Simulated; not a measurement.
## The self-interstitial N_i (6-fold void) in AlN (P6_3mc) at charge −3

How does the lattice of AlN (P6_3mc) respond to N_i (6-fold void) at charge −3, and which states lie at the filling edge? The model is a cell of 72 host atoms with 1 N put in.

Calculated with an electronic-structure code; plane-wave PAW DFT, r2SCAN; relaxation and single points of a defect supercell at fixed charge in a uniform background.

Most raw output is cut from this account.

### Step 1. The starting structure

The cell holds 73 atoms: 36 Al and 37 N. Its edges and angles: a = 9.320 Å, b = 9.320 Å, c = 9.956 Å, α = 90.0°, β = 90.0°, γ = 120.0°. It derives from AlN (space group P6_3mc). Nearest the centre at fractional (0.768, 0.717, 0.095): N73 at 0.00 Å, N71 at 1.82 Å, Al65 at 1.82 Å, Al62 at 1.82 Å, N60 at 1.82 Å, Al70 at 1.82 Å, N68 at 1.82 Å, N39 at 2.78 Å. The cell carries charge −3.

Structure file:

The host's dielectric constants go in as inputs: (4.49, 4.49, 4.72) for the electrons alone, (8.15, 8.15, 9.65) with the ions, computed on the host (DFPT, PBEsol, on the r2SCAN cell), and a cell off the functional's own equilibrium shifts the ionic part.

The cell's shortest repeat is 9.3 Å.

Spin is on, and the cell's moment is fixed at 2 μB.

### Step 2. Geometry, r2SCAN

Random displacements of about 0.05 Å break the site symmetry at the start, so that the relaxation can reach a distorted minimum if there is one. Forces are taken at one point at (¼, ¼, ¼). The cell holds 3 electrons more than the neutral one, with a uniform background that keeps it neutral on the whole. The moment is locked at 2 μB to get this spin state; other moments, where tried, are runs of their own.

Contents of qm3_M2.relax/input.yaml:

```yaml
crystal:
  lattice:
    - [3.10652185, 3.0e-08, 0.0]
    - [-1.55326095, 2.69032682, 0.0]
    - [0.0, 0.0, 4.97823886]
  atoms:
    - { symbol: Al, position: [0.66666667, 0.33333333, 0.49920333] }
    - { symbol: Al, position: [0.33333333, 0.66666667, 0.99920333] }
    - { symbol: "N", position: [0.66666667, 0.33333333, 0.88079667] }
    - { symbol: "N", position: [0.33333333, 0.66666667, 0.38079667] }
  supercell: [3, 3, 2]
  defects:
    - { interstitial: { symbol: "N", position: [0.768304, 0.717485, 0.095] } }
total_charge: -3
basis:
  ecutwfc: 500
  xc_grid: 2
hamiltonian:
  xc: r2scan
  pseudopotentials: { kind: paw, paw: { folder: soft_1 } }
kpoints:
  mp_grid: { grid: [1, 1, 1], shift: [0.25, 0.25, 0.25] }
magnetization:
  spin_polarized: true
  initial_magnetization: 2
  spin_locking: { lock_magnetization: hard }
scf:
  occupations: { method: fixed }
  max_iter: 80
output:
  forces: true
  charged_corrections: { epsilon: [4.49, 4.49, 4.72], static_epsilon: [8.15, 8.15, 9.65] }
relax:
  f_tol: 0.02
  max_steps: 80
  random_displacement: { amplitude: 0.05, seed: 4078 }
checkpoint:
  write: "../qm3_M2.relax.run"
  compress: false
  write_wavefunctions: true
  write_every: 100000
```

Run with:

```console
> dft run input.yaml --threads 4 --pin off --max-ram 15073MiB --backend cpu --events-out ev --progress --plain --runs-dir out
```

The job ended after 6.8 min (4 threads of Arm Neoverse V1, shared host; peak memory 2.7 GiB).

Relaxation path:

| step | energy less that of the first step (eV) | largest force component (eV/Å) |
| --- | --- | --- |
| 1 | 0.0000 | 7.2867 |
| 2 | -5.9590 | 4.2596 |
| 3 | -8.6088 | 1.9453 |
| 4 | -8.9306 | 1.0128 |
| 5 | -9.1720 | 0.4841 |
| 6 | -8.9967 | 0.7406 |
| 7 | -9.2414 | 0.1307 |
| 8 | -9.2487 | 0.0668 |
| 9 | -9.1935 | 0.4460 |
| 10 | -9.2539 | 0.0480 |
| 11 | -9.2445 | 0.1884 |
| 12 | -9.2545 | 0.0327 |
| 13 | -9.2526 | 0.0854 |
| 14 | -9.2548 | 0.0066 |

Relaxation steps 6, 9, 11, 13 were tried and not accepted.

The atoms that moved most (Å, from the sites as typed, ahead of the random displacement, the mean shift of all atoms taken out):

| atom | dx | dy | dz | length |
| --- | --- | --- | --- | --- |
| N73 | -0.480 | -0.272 | -0.170 | 0.577 |
| N68 | -0.102 | 0.197 | 0.236 | 0.324 |
| N60 | 0.122 | -0.192 | 0.223 | 0.319 |
| Al38 | 0.238 | 0.140 | 0.057 | 0.282 |
| Al65 | -0.172 | -0.100 | -0.157 | 0.254 |
| N71 | 0.089 | 0.052 | -0.165 | 0.195 |
| N47 | -0.092 | 0.094 | -0.112 | 0.173 |
| N39 | 0.033 | -0.122 | -0.112 | 0.169 |

The largest force component ends at 0.0066 eV/Å, within the tolerance of 0.02 eV/Å. The energy fell by 9.25 eV, counted from the randomly displaced start.

Neighbours of N73 at the end:

| atom | distance (Å) |
| --- | --- |
| Al70 | 1.796 |
| Al62 | 1.801 |
| Al38 | 1.927 |
| Al65 | 2.041 |
| N71 | 2.237 |
| N68 | 2.320 |
| N60 | 2.323 |
| N36 | 2.410 |

### Step 3. Single point on the relaxed structure

Defect states can disperse in a cell of this size, so the energy is taken again at a 2×2×2 shifted mesh, on the relaxed structure. This run also reports how far each state near the gap is spread, and the spin density at the nuclei.

The sampling is now a 2×2×2 shifted mesh.

Contents of qm3_M2.point/input.yaml:

```yaml
crystal:
  checkpoint: "../qm3_M2.relax.run"
  host: checkpoint
total_charge: -3
basis:
  ecutwfc: 500
  xc_grid: 2
hamiltonian:
  xc: r2scan
  pseudopotentials: { kind: paw, paw: { folder: soft_1 } }
kpoints:
  mp_grid: { grid: [2, 2, 2], shift: [0.5, 0.5, 0.5] }
magnetization:
  spin_polarized: true
  initial_magnetization: 2
  spin_locking: { lock_magnetization: hard }
scf:
  occupations: { method: fermi_dirac, width: 0.01 }
  max_iter: 80
output:
  forces: true
  eigenvalues: true
  charged_corrections:
    epsilon: [4.49, 4.49, 4.72]
    static_epsilon: [8.15, 8.15, 9.65]
    defect_position: [0.768304, 0.717485, 0.095]
  eigenstates: { localisation: true }
  populations: true
  efg: {}
checkpoint:
  read: "../qm3_M2.relax.run"
  write: "../qm3_M2.point.run"
  compress: false
  write_wavefunctions: false
  write_every: 100000
```

The job ended after 3 min (4 threads; peak memory 4.6 GiB; 12 min of CPU time).

Under r2SCAN at a 2×2×2 shifted mesh the largest force component on this structure is 0.08 eV/Å.

From eigenstates.tsv, first k-point; energies on the run's zero. The participation number counts the atoms that a state is spread over, of 73; bands count from 0.

| spin | band | energy (eV) | occupation | participation | largest share on | share |
| --- | --- | --- | --- | --- | --- | --- |
| down | 141 | 6.706 | 1.00 | 29.7 | N60 | 0.09 |
| down | 142 | 6.798 | 1.00 | 33.3 | N60 | 0.07 |
| down | 143 | 6.869 | 1.00 | 16.8 | N71 | 0.17 |
| down | 144 | 7.053 | 1.00 | 16.2 | N67 | 0.14 |
| down | 145 | 8.566 | 1.00 | 5.8 | N73 | 0.37 |
| down | 146 | 8.715 | 1.00 | 5.1 | N73 | 0.40 |
| down | 147 | 10.635 | 0.00 | 3.5 | N73 | 0.50 |
| down | 148 | 12.898 | 0.00 | 67.4 | Al14 | 0.02 |
| down | 149 | 12.948 | 0.00 | 54.6 | Al49 | 0.05 |
| down | 150 | 12.982 | 0.00 | 62.4 | Al53 | 0.03 |
| down | 151 | 13.160 | 0.00 | 61.9 | Al42 | 0.03 |
| up | 143 | 6.819 | 1.00 | 20.7 | N71 | 0.12 |
| up | 144 | 7.025 | 1.00 | 15.6 | N67 | 0.15 |
| up | 145 | 8.326 | 1.00 | 6.1 | N73 | 0.36 |
| up | 146 | 8.484 | 1.00 | 5.3 | N73 | 0.38 |
| up | 147 | 8.676 | 1.00 | 4.2 | N73 | 0.42 |
| up | 148 | 11.592 | 1.00 | 12.8 | Al13 | 0.15 |
| up | 149 | 12.900 | 0.00 | 57.1 | Al57 | 0.04 |
| up | 150 | 12.942 | 0.00 | 63.8 | Al49 | 0.03 |
| up | 151 | 13.091 | 0.00 | 57.3 | Al17 | 0.04 |
| up | 152 | 13.208 | 0.00 | 63.8 | Al18 | 0.03 |
| up | 153 | 13.278 | 0.00 | 60.8 | Al9 | 0.03 |

Under r2SCAN at the first k-point of a 2×2×2 shifted mesh, the highest filled state is spin up, spread over 13 of 73 atoms, and the lowest empty one, 0.96 eV below it, is spin down, spread over 4 of 73 atoms.

Löwdin populations of the atoms near the centre, and their excess over far atoms of the same element, which can also hold differences between inequivalent host sites (the log counts sites from 0):

| atom | distance from the centre (Å) | electrons | excess |
| --- | --- | --- | --- |
| N73 | 0.58 | 5.925 | -0.164 |
| Al65 | 1.58 | 1.902 | -0.003 |
| Al62 | 1.77 | 1.894 | -0.010 |
| Al70 | 1.79 | 1.894 | -0.010 |
| N71 | 2.02 | 6.013 | -0.076 |
| N60 | 2.13 | 6.089 | 0.001 |
| N68 | 2.14 | 6.089 | 0.000 |
| Al38 | 2.50 | 1.893 | -0.012 |

The largest moments in the atoms' spheres: N73 0.47, N71 0.16, N36 0.07, N8 0.04, N16 0.04, N56 0.03 μB.

Contact couplings A = (2/3) μ0 ge μB gN μN ρs / (2S h), for each element's most abundant magnetic isotope:

| atom | isotope | distance from the centre (Å) | contact spin density (e/Å³) | A (MHz) |
| --- | --- | --- | --- | --- |
| N71 | 14N | 2.02 | 1.08 | 25.8 |
| Al13 | 27Al | 5.60 | 0.283 | 24.5 |
| Al9 | 27Al | 4.65 | 0.248 | 21.5 |
| Al70 | 27Al | 1.79 | 0.236 | 20.4 |
| N8 | 14N | 5.82 | 0.843 | 20.2 |
| N16 | 14N | 5.81 | 0.838 | 20.1 |
| Al62 | 27Al | 1.77 | 0.228 | 19.7 |
| Al61 | 27Al | 4.77 | 0.206 | 17.8 |
| Al53 | 27Al | 4.78 | 0.205 | 17.7 |
| N56 | 14N | 6.16 | 0.728 | 17.4 |

### Step 4. A variation

A result that moves with a numerical setting isn't converged in it, so settings are changed against the first run's last step.

Contents of qm3_M2.try0/input.yaml:

```yaml
crystal:
  lattice:
    - [9.31956554, 9.0e-08, 0.0]
    - [-4.65978284, 8.07098046, 0.0]
    - [0.0, 0.0, 9.95647772]
  atoms:
    - { symbol: Al, position: [0.21696978, 0.10706363, 0.24581695] }
    - { symbol: Al, position: [0.11564214, 0.2247447, 0.50128734] }
    - { symbol: "N", position: [0.22116838, 0.10993967, 0.43531991] }
    - { symbol: "N", position: [0.11398389, 0.22610395, 0.19152223] }
    - { symbol: Al, position: [0.22344571, 0.10990746, 0.74793491] }
    - { symbol: Al, position: [0.11497684, 0.22821697, 0.99955323] }
    - { symbol: "N", position: [0.22200443, 0.11131324, 0.9390635] }
    - { symbol: "N", position: [0.11948462, 0.22135315, 0.68727814] }
    - { symbol: Al, position: [0.22522601, 0.44661843, 0.25086454] }
    - { symbol: Al, position: [0.11536805, 0.55888912, 0.50118873] }
    - { symbol: "N", position: [0.22293006, 0.44574065, 0.44116242] }
    - { symbol: "N", position: [0.11396099, 0.55537876, 0.19140668] }
    - { symbol: Al, position: [0.21219475, 0.44016803, 0.75927891] }
    - { symbol: Al, position: [0.11481071, 0.5547986, 0.99950179] }
    - { symbol: "N", position: [0.23926192, 0.45412435, 0.94999142] }
    - { symbol: "N", position: [0.11905346, 0.5658238, 0.68711225] }
    - { symbol: Al, position: [0.21695459, 0.77774997, 0.24575037] }
    - { symbol: Al, position: [0.10695514, 0.88732367, 0.49381163] }
    - { symbol: "N", position: [0.22134499, 0.77957959, 0.43528374] }
    - { symbol: "N", position: [0.10077607, 0.88406233, 0.18563502] }
    - { symbol: Al, position: [0.22337873, 0.78145002, 0.74798269] }
    - { symbol: Al, position: [0.10904359, 0.88858835, 0.99516981] }
    - { symbol: "N", position: [0.2219228, 0.77924203, 0.93910603] }
    - { symbol: "N", position: [0.11364731, 0.89059279, 0.68340736] }
    - { symbol: Al, position: [0.55683734, 0.11250672, 0.24677908] }
    - { symbol: Al, position: [0.44248711, 0.21973442, 0.49805374] }
    - { symbol: "N", position: [0.55639065, 0.11248962, 0.43669745] }
    - { symbol: "N", position: [0.44073696, 0.21928189, 0.18894371] }
    - { symbol: Al, position: [0.55457496, 0.1111794, 0.75036361] }
    - { symbol: Al, position: [0.44329729, 0.22117558, 0.99734615] }
    - { symbol: "N", position: [0.5565526, 0.11258234, 0.94133036] }
    - { symbol: "N", position: [0.44340535, 0.21849724, 0.68640904] }
    - { symbol: Al, position: [0.55664953, 0.44246555, 0.25274878] }
    - { symbol: Al, position: [0.4441203, 0.55609398, 0.5018842] }
    - { symbol: "N", position: [0.552688, 0.44192332, 0.44388046] }
    - { symbol: "N", position: [0.44367524, 0.55578881, 0.20222657] }
    - { symbol: Al, position: [0.55677267, 0.44299084, 0.74467462] }
    - { symbol: Al, position: [0.47861154, 0.57354177, 1.00520882] }
    - { symbol: "N", position: [0.55141248, 0.42992477, 0.92903908] }
    - { symbol: "N", position: [0.44301625, 0.55519282, 0.69070502] }
    - { symbol: Al, position: [0.556487, 0.78247589, 0.25311768] }
    - { symbol: Al, position: [0.44257017, 0.89094578, 0.4982443] }
    - { symbol: "N", position: [0.55261967, 0.77932552, 0.44424913] }
    - { symbol: "N", position: [0.44063586, 0.88905984, 0.18887737] }
    - { symbol: Al, position: [0.55682944, 0.78176625, 0.74471565] }
    - { symbol: Al, position: [0.44321728, 0.89022736, 0.99735108] }
    - { symbol: "N", position: [0.55146812, 0.79011672, 0.92907285] }
    - { symbol: "N", position: [0.44339588, 0.89223584, 0.68663899] }
    - { symbol: Al, position: [0.89586877, 0.12487954, 0.2577877] }
    - { symbol: Al, position: [0.7772267, 0.22271008, 0.50384337] }
    - { symbol: "N", position: [0.8948311, 0.12074497, 0.44672589] }
    - { symbol: "N", position: [0.77966146, 0.22355068, 0.19155777] }
    - { symbol: Al, position: [0.89891662, 0.12707452, 0.75542398] }
    - { symbol: Al, position: [0.7814195, 0.22473391, 1.00115038] }
    - { symbol: "N", position: [0.88959499, 0.10961252, 0.94702041] }
    - { symbol: "N", position: [0.77044171, 0.21909039, 0.68957267] }
    - { symbol: Al, position: [0.89579045, 0.43887889, 0.25755334] }
    - { symbol: Al, position: [0.77978514, 0.55449859, 0.49565136] }
    - { symbol: "N", position: [0.89448371, 0.44269219, 0.44635495] }
    - { symbol: "N", position: [0.7788377, 0.53236521, 0.2127385] }
    - { symbol: Al, position: [0.89870187, 0.43982982, 0.75542103] }
    - { symbol: Al, position: [0.77160079, 0.55382489, 1.00674064] }
    - { symbol: "N", position: [0.88950685, 0.44835158, 0.94688589] }
    - { symbol: "N", position: [0.78120564, 0.5525488, 0.68636753] }
    - { symbol: Al, position: [0.86408225, 0.76598158, 0.23371533] }
    - { symbol: Al, position: [0.77988692, 0.8934208, 0.49546028] }
    - { symbol: "N", position: [0.88518345, 0.77669066, 0.4365159] }
    - { symbol: "N", position: [0.77893747, 0.91395592, 0.2139709] }
    - { symbol: Al, position: [0.88860261, 0.77815398, 0.74065379] }
    - { symbol: Al, position: [0.77192977, 0.88600777, 1.00632936] }
    - { symbol: "N", position: [0.9015508, 0.78483131, 0.92371964] }
    - { symbol: "N", position: [0.78150963, 0.89616477, 0.68641632] }
    - { symbol: "N", position: [0.69988311, 0.68441103, 0.07781557] }
  host:
    repeats: [3, 3, 2]
    atoms:
      - { symbol: Al, position: [0.66666667, 0.33333333, 0.49920333] }
      - { symbol: Al, position: [0.33333333, 0.66666667, 0.99920333] }
      - { symbol: "N", position: [0.66666667, 0.33333333, 0.88079667] }
      - { symbol: "N", position: [0.33333333, 0.66666667, 0.38079667] }
total_charge: -3
basis:
  ecutwfc: "300 eV"
  xc_grid: 2
hamiltonian:
  xc: r2scan
  pseudopotentials: { kind: paw, paw: { folder: soft_1 } }
kpoints:
  mp_grid: { grid: [1, 1, 1], shift: [0.25, 0.25, 0.25] }
magnetization:
  spin_polarized: true
  initial_magnetization: 2
  spin_locking: { lock_magnetization: hard }
scf:
  occupations: { method: fixed }
  max_iter: 80
output:
  forces: true
  eigenvalues: true
  charged_corrections:
    epsilon: [4.49, 4.49, 4.72]
    static_epsilon: [8.15, 8.15, 9.65]
    defect_position: [0.768304, 0.717485, 0.095]
```

It took 27 s on 4 threads; peak memory 1.4 GiB; 1.8 min of CPU time.

The run converged with other settings, drawn as a test and not checked for convergence; the results below rest on the first set.

What was changed: basis.ecutwfc = "300 eV" (was 500).

Its energy stands 6.922 eV above that of the sound run.

From the caveats of place-levels on the r2SCAN run of this state at a 2×2×2 shifted mesh, each cut to its opening words:

- charge −3 (2 μB): it parts from the run at its places by a charge that spreads by about 2.1 Å along one vector (1.4 Å or more is wide), by its potential at epsilon [4.49, 4.49, [...]
- charge −3 (2 μB): its alignment with the host at atomic sites is doubtful: the mean over the far sites moves by -0.0623 eV from their farther parts to their nearer, more than [...]
- charge −3 (2 μB): the far atoms show a dipole or second moment of the defect's charge, for which the correction takes or leaves out 0.056 eV: further moments aren't read, and [...]
- charge −3 (2 μB): its displacements don't fall off away from the defect: farther atoms stand 0.058 Å off the host's places
- charge −3 (2 μB): its moments are held at its close (magnetization.spin_locking), by a field of 0.516 eV a Bohr magneton, and its energy and levels are of the state that this [...]
- charge −3 (2 μB): flagged: stability check not made

### Step 5. Outcome

| Property | Result |
| --- | --- |
| charge | −3 |
| total moment | 2.00 μB, locked in the input |
| energy over the lowest state of this charge, uncorrected | 3.04 eV |
| energy gained in the first finished relaxation of this state as set up | 9.25 eV, from the start as set up |
| largest displacement from the places given at the start | 0.58 Å |
| neighbours of N73 | Al 1.80, Al 1.80, Al 1.93, Al 2.04, N 2.24, N 2.32, N 2.32 Å |
| correction by place-levels, image charge and alignment (r2SCAN) | 1.49 eV |
| highest filled state at the first k-point | spin up, spread over 13 of 73 atoms |
| lowest empty state at the first k-point | 0.96 eV below it, spin down, spread over 4 of 73 atoms |
| largest contact hyperfine coupling | 26 MHz (14N, N71) |

What this shows: At charge −3 the cell relaxes by 9.25 eV from its start (a figure that depends in part on that start) in its first finished relaxation; after the last one (r2SCAN) atoms stand up to 0.58 Å from the places given at the start; at the first k-point the highest filled state is spread over 13 of 73 atoms and the lowest empty one lies 0.96 eV below it. place-levels (r2SCAN) holds charge −3 at 0 μB (lowest) and 2 μB (2.70 eV over the lowest), and puts (−2/−3) at 3.58 eV (no change of the lowest state) above the valence top, with a gap of 4.88 eV. Another run of this charge, with another spin or start, lies 3.04 eV lower under r2SCAN at a 2×2×2 shifted mesh, so this is not the ground state. The energy fell by 9.255 eV from the randomly displaced start; against the sites as typed, N73 ends farthest off, by 0.58 Å, once the mean shift is taken out. What this leaves open: r2SCAN makes the gap too small and tends to spread out bound carriers.

[Logs are printed without paths, hosts, clocks, repeated set-up lines and the standing remarks that a program may print on its own settings, such as how far it seeks lower states.]

[Hosts, paths, dates, database ids (printed as entryN), source tags and the programs' standing remarks are cut or masked in the printed files.]

[A defect's name tells the site on which it was built; relaxed atoms can leave that site.]

[For some hosts the program warned that the k-mesh of the response run may be too coarse for force constants and the static dielectric constant; such warnings are not shown here.]
